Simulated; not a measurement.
Rows from a G0W0 calculation on Si2N2O (Sinoite) (G0W0 on LDA, plane waves, PAW; PAW set soft_1; 4×4×4 mesh, 647 empty bands, screening to 180 eV, PAW set soft_1 files), in eV. Spin-orbit coupling is left out.

```tsv
row	k	band	start	Σx	Σc at the solution	Vxc
A	Γ	c2	11.575	-6.107	-4.364	-11.710
B	Γ	c3	11.624	-9.267	-4.522	-15.199
C	Γ	v3	4.106	-21.155	3.123	-16.795
D	Γ	v2	4.374	-21.570	3.083	-17.284
E	Γ	v1	5.212	-22.254	3.048	-18.066
F	Γ	c1	10.154	-7.481	-3.900	-12.348
```

**Question.** Give the quasiparticle energies and the shift of each level.

The quasiparticle equation reads E = start + Σx + Σc(E) − Vxc.

```tsv
row	E (eV)	shift (eV)
A	12.814	+1.238
B	13.034	+1.410
C	2.869	−1.237
D	3.171	−1.203
E	4.071	−1.141
F	11.121	+0.967
```

The gap over the computed points goes from 4.94 eV to 7.05 eV.

Limits: not at the basis limit.

Run time: 1.9 min on 1 × NVIDIA H100 80GB HBM3 (shared by up to 6 runs) with 3 threads of AMD EPYC 7R13 (Zen 3), shared host (G0W0, LDA, Si2N2O, 10 atoms, k-mesh 4×4×4, cutoff 420 eV, 647 empty bands, screening cutoff 180 eV, contour deformation).

[Paths, hosts, dates, memory and timing lines, banners, echoed tables and standing remarks are left out of the program output.]

[Logs are printed without paths, hosts, clocks, repeated set-up lines and the standing remarks that a program may print on its own settings, such as how far it seeks lower states.]

[Runs of the session that timed out or met a known fault of the program may be left out.]

[Cells called generated may have been cut or substituted from an entry of the Crystallography Open Database or the Materials Project.]

[Hosts, paths, dates, database ids (printed as entryN), source tags and the programs' standing remarks are cut or masked in the printed files.]
